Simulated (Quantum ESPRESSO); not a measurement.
# Collinear magnetic orders of PrCd with Quantum ESPRESSO, part 2 of 2

Aim: find out which collinear order of PrCd costs least.

Quantum ESPRESSO 7.5; PBE with U = 6 eV on Pr f (atomic projectors); plane waves with SSSP 1.3 efficiency PBE potentials, no spin-orbit coupling.

So far, absolute magnetization (μB): step 2 (run 1, typed as ferro +) 2.83.

### 5. Run 4, typed as antiferro q=(0,0,1/2) +−

The cell is doubled to 4 atoms to hold this order.

Input file pw.in:

```
&CONTROL
  calculation = 'scf'
  prefix = 'pwscf'
  outdir = './tmp'
  pseudo_dir = './pseudo'
  disk_io = 'nowf'
  tprnfor = .true.
  tstress = .true.
/
&SYSTEM
  ibrav = 0
  nat = 4
  ntyp = 3
  ecutwfc = 60
  ecutrho = 480
  nbnd = 34
  occupations = 'smearing'
  smearing = 'fd'
  degauss = 0.00734986
  nspin = 2
  starting_magnetization(1) = 0.1538
  starting_magnetization(2) = -0.1538
  starting_magnetization(3) = 0
/
&ELECTRONS
  conv_thr = 8d-09
  electron_maxstep = 150
  mixing_beta = 0.3
/
ATOMIC_SPECIES
Pr1   140.9077 Pr.paw.z_13.atompaw.wentzcovitch.v1.2.upf
Pr2   140.9077 Pr.paw.z_13.atompaw.wentzcovitch.v1.2.upf
Cd    112.4140 Cd.pbe-dn-rrkjus_psl.0.3.1.UPF
CELL_PARAMETERS angstrom
   3.7700000000    0.0000000000    0.0000000000
   0.0000000000    3.7700000000    0.0000000000
   0.0000000000    0.0000000000    7.8000000000
ATOMIC_POSITIONS crystal
Pr1     0.5000000000    0.5000000000    0.2500000000
Pr2     0.5000000000    0.5000000000    0.7500000000
Cd      0.0000000000    0.0000000000    0.0000000000
Cd      0.0000000000    0.0000000000    0.5000000000
K_POINTS automatic
8 8 4 0 0 0
HUBBARD {atomic}
U Pr1-4f 6.0000
U Pr2-4f 6.0000
```

On the command line:

```console
$ OMP_NUM_THREADS=1 mpirun -n 4 pw.x -nk 4 -in pw.in > pw.out
```

Output:

```text
     [... lines left out ...]
Program PWSCF v.7.5 starts
     [... lines left out ...]
     number of atoms/cell      =            4
     [... lines left out ...]
     number of electrons       =        50.00
     number of Kohn-Sham states=           34
     kinetic-energy cutoff     =      60.0000  Ry
     charge density cutoff     =     480.0000  Ry
     scf convergence threshold =      8.0E-09
     [... lines left out ...]
     16 Sym. Ops., with inversion, found ( 8 have fractional translation)
     [... lines left out ...]
     number of k points=    45  Fermi-Dirac smearing, width (Ry)=  0.0073
     [... lines left out ...]
     iteration # 70     ecut=    60.00 Ry     beta= 0.30
     [... lines left out ...]
     Magnetic moment per site  (integrated on atomic sphere of radius R)
     atom   1 (R=0.361)  charge= 10.7838  magn=  2.1603
     atom   2 (R=0.361)  charge= 10.9165  magn= -2.5963
     atom   3 (R=0.361)  charge= 11.2299  magn= -0.0068
     atom   4 (R=0.361)  charge= 11.2299  magn= -0.0068
     [... lines left out ...]
     Tr[ns(  1)] (up, down, total) =   2.02330  0.02245  2.04575
     [... lines left out ...]
     Tr[ns(  2)] (up, down, total) =   0.01606  2.52927  2.54533
     [... lines left out ...]
     the Fermi energy is    11.7246 ev
!    total energy              =   -1261.08566362 Ry
     estimated scf accuracy    <          1.3E-09 Ry
     smearing contrib. (-TS)   =      -0.01573939 Ry
     [... lines left out ...]
     total magnetization       =    -0.51 Bohr mag/cell
     absolute magnetization    =     5.28 Bohr mag/cell
     convergence has been achieved in  70 iterations
     [... lines left out ...]
     Total force =     0.009995     Total SCF correction =     0.000017
     [... lines left out ...]
          total   stress  (Ry/bohr**3)                   (kbar)     P=       48.52
     [... lines left out ...]
```

It took 12 min on 4 MPI ranks of Arm Neoverse V2, shared host; peak memory 2.1 GiB.

This step gave:

| Quantity | Value |
| --- | --- |
| smearing term TS | 0.2141 eV |
| pressure | 4.852 GPa |
| magnetization | -0.507 μB |
| absolute magnetization | 5.276 μB |
| final state | ferrimagnetic |
| largest moment | 2.596 μB |

### 6. Run 5, typed as no spin polarisation

Input file pw.in:

```
&CONTROL
  calculation = 'scf'
  prefix = 'pwscf'
  outdir = './tmp'
  pseudo_dir = './pseudo'
  disk_io = 'nowf'
  tprnfor = .true.
  tstress = .true.
/
&SYSTEM
  ibrav = 0
  nat = 2
  ntyp = 2
  ecutwfc = 60
  ecutrho = 480
  nbnd = 19
  occupations = 'smearing'
  smearing = 'fd'
  degauss = 0.00734986
/
&ELECTRONS
  conv_thr = 4d-09
  electron_maxstep = 150
  mixing_beta = 0.3
/
ATOMIC_SPECIES
Pr    140.9077 Pr.paw.z_13.atompaw.wentzcovitch.v1.2.upf
Cd    112.4140 Cd.pbe-dn-rrkjus_psl.0.3.1.UPF
CELL_PARAMETERS angstrom
   3.7700000000    0.0000000000    0.0000000000
   0.0000000000    3.7700000000    0.0000000000
   0.0000000000    0.0000000000    3.9000000000
ATOMIC_POSITIONS crystal
Pr      0.5000000000    0.5000000000    0.5000000000
Cd      0.0000000000    0.0000000000    0.0000000000
K_POINTS automatic
8 8 8 0 0 0
HUBBARD {atomic}
U Pr-4f 6.0000
```

Output:

```text
     [... lines left out ...]
Program PWSCF v.7.5 starts
     [... lines left out ...]
     number of atoms/cell      =            2
     [... lines left out ...]
     number of electrons       =        25.00
     number of Kohn-Sham states=           19
     kinetic-energy cutoff     =      60.0000  Ry
     charge density cutoff     =     480.0000  Ry
     scf convergence threshold =      4.0E-09
     [... lines left out ...]
     16 Sym. Ops., with inversion, found
     [... lines left out ...]
     number of k points=    75  Fermi-Dirac smearing, width (Ry)=  0.0073
     [... lines left out ...]
     iteration # 27     ecut=    60.00 Ry     beta= 0.30
     [... lines left out ...]
     Tr[ns(  1)] =   1.91374
     [... lines left out ...]
     the Fermi energy is    11.6746 ev
!    total energy              =    -630.18698442 Ry
     estimated scf accuracy    <          2.7E-09 Ry
     smearing contrib. (-TS)   =      -0.03904216 Ry
     [... lines left out ...]
     convergence has been achieved in  27 iterations
     [... lines left out ...]
     Total force =     0.000000     Total SCF correction =     0.000000
     [... lines left out ...]
          total   stress  (Ry/bohr**3)                   (kbar)     P=       -0.37
     [... lines left out ...]
```

Run time: 58 s. Hardware: 4 MPI ranks; peak memory 1 GiB; 3.8 min of CPU time.

Numbers from this step:

- smearing term TS: 0.5312 eV
- pressure: -0.0372 GPa
- final state: non-magnetic (no spin polarisation)

### 7. An input with a fault

As a test, an input with a fault in it is run.

pw.in, as its differences from that of step 6:

```diff
@@ -15,3 +15,3 @@
   ecutrho = 480
-  nbnd = 19
+  nbnd = 20
   occupations = 'smearing'
@@ -19,2 +19,5 @@
   degauss = 0.00734986
+  nspin = 2
+  starting_magnetization(1) = 0.1538
+  starting_magnetization(2) = 0
 /
@@ -22,3 +25,3 @@
   conv_thr = 4d-09
-  electron_maxstep = 150
+  electron_maxstep = 50
   mixing_beta = 0.3
@@ -37,3 +40,3 @@
 8 8 8 0 0 0
-HUBBARD {atomic}
-U Pr-4f 6.0000
+HUBBARD {ortho-atomic}
+U Pr-6f 5.0
```

Output:

```text
     [... lines left out ...]
Program PWSCF v.7.5 starts
     [... lines left out ...]
     Error in routine determine_hubbard_occ (1):
     Mismatch between the requested and available manifolds
 %%%%%%%%%%%%%%%%%%%%%%%%%%%%%%%%%%%%%%%%%%%%%%%%%%%%%%%%%%%%%%%%%%%%%%%%%%%%%%
     stopping ...
```

The job ended after 0.69 s (4 MPI ranks; peak memory 0.05 GiB).

The program refused the input before any cycle.

The program's message: “determine_hubbard_occ (1): Mismatch between the requested and available manifolds”

The fault put into the input: a U on a shell that the file lacks.

### 8. The states side by side

An order is kept where moments of 0.15 μB or more survive with the typed signs; meshes match where a doubled cell samples the same k points as the first cell.

Ferrimagnetic means that a moment over 0.15 μB on a transition or rare-earth metal, induced ones included, opposes the net moment. Orders:

```tsv
start	final state	typed order kept	energy over the lowest (meV a seeded atom)	largest site moment (μB)	net moment (μB a cell of the first run)	mesh matched	CPU time (s)
ferro +	ferromagnetic	yes	2796	2.419	2.829	yes	976.3
antiferro q=(0,0,1/2) +-	ferrimagnetic	yes	0	2.596	0.2537	yes	2851
no spin polarisation	non-magnetic	-	4842	0	0	yes	230.2
```

### 9. Fillings of the first corrected shells

```tsv
start	type	spin	occupation numbers
ferro +	Pr	up	0.005 0.005 0.423 0.430 0.458 0.458 0.486
ferro +	Pr	down	0.002 0.002 0.002 0.003 0.003 0.003 0.003
antiferro q=(0,0,1/2) +-	Pr1	up	0.003 0.004 0.006 0.007 0.007 0.999 0.999
antiferro q=(0,0,1/2) +-	Pr1	down	0.002 0.002 0.002 0.003 0.004 0.004 0.004
antiferro q=(0,0,1/2) +-	Pr2	up	0.001 0.002 0.002 0.003 0.003 0.003 0.003
antiferro q=(0,0,1/2) +-	Pr2	down	0.003 0.004 0.004 0.004 0.765 0.765 0.986
```

### 10. Outcome

```yaml
moments_largest_by_run: 2.42, 2.60, 0 μB
spread_of_the_energies_of_the_runs_with_moments: 2796 meV a seeded atom
```

What this shows: Under a U these runs seem to end in unlike orbital states: the fillings of their corrected shells differ, or their energies lie too far apart for exchange alone. The differences are then no exchange energies, and the ranking says little of the magnetic order. Seeding all runs from one set of occupation matrices is the usual remedy. Open 4f shells have many stationary orbital fillings, so the state need not be the lowest, and spin-only moments miss the orbital part. Energies are free energies at an electronic temperature of 1160 K, which lowers moments and differences where the moments are itinerant. Degenerate orbitals of a corrected shell are partly filled. Whether a state of lower symmetry lies under this one was not tested; under a U it often does.

[Logs and program files are shortened in this print: banners, set-up blocks, solver, clock and traceback lines can be left out without a mark of their own.]

[Logs are printed without paths, hosts, clocks, repeated set-up lines and the standing remarks that a program may print on its own settings, such as how far it seeks lower states.]

[Hosts, paths, dates, database ids (printed as entryN), source tags and the programs' standing remarks are cut or masked in the printed files.]

[Where a cell is said to come from a database of computed structures, the database is the Materials Project.]
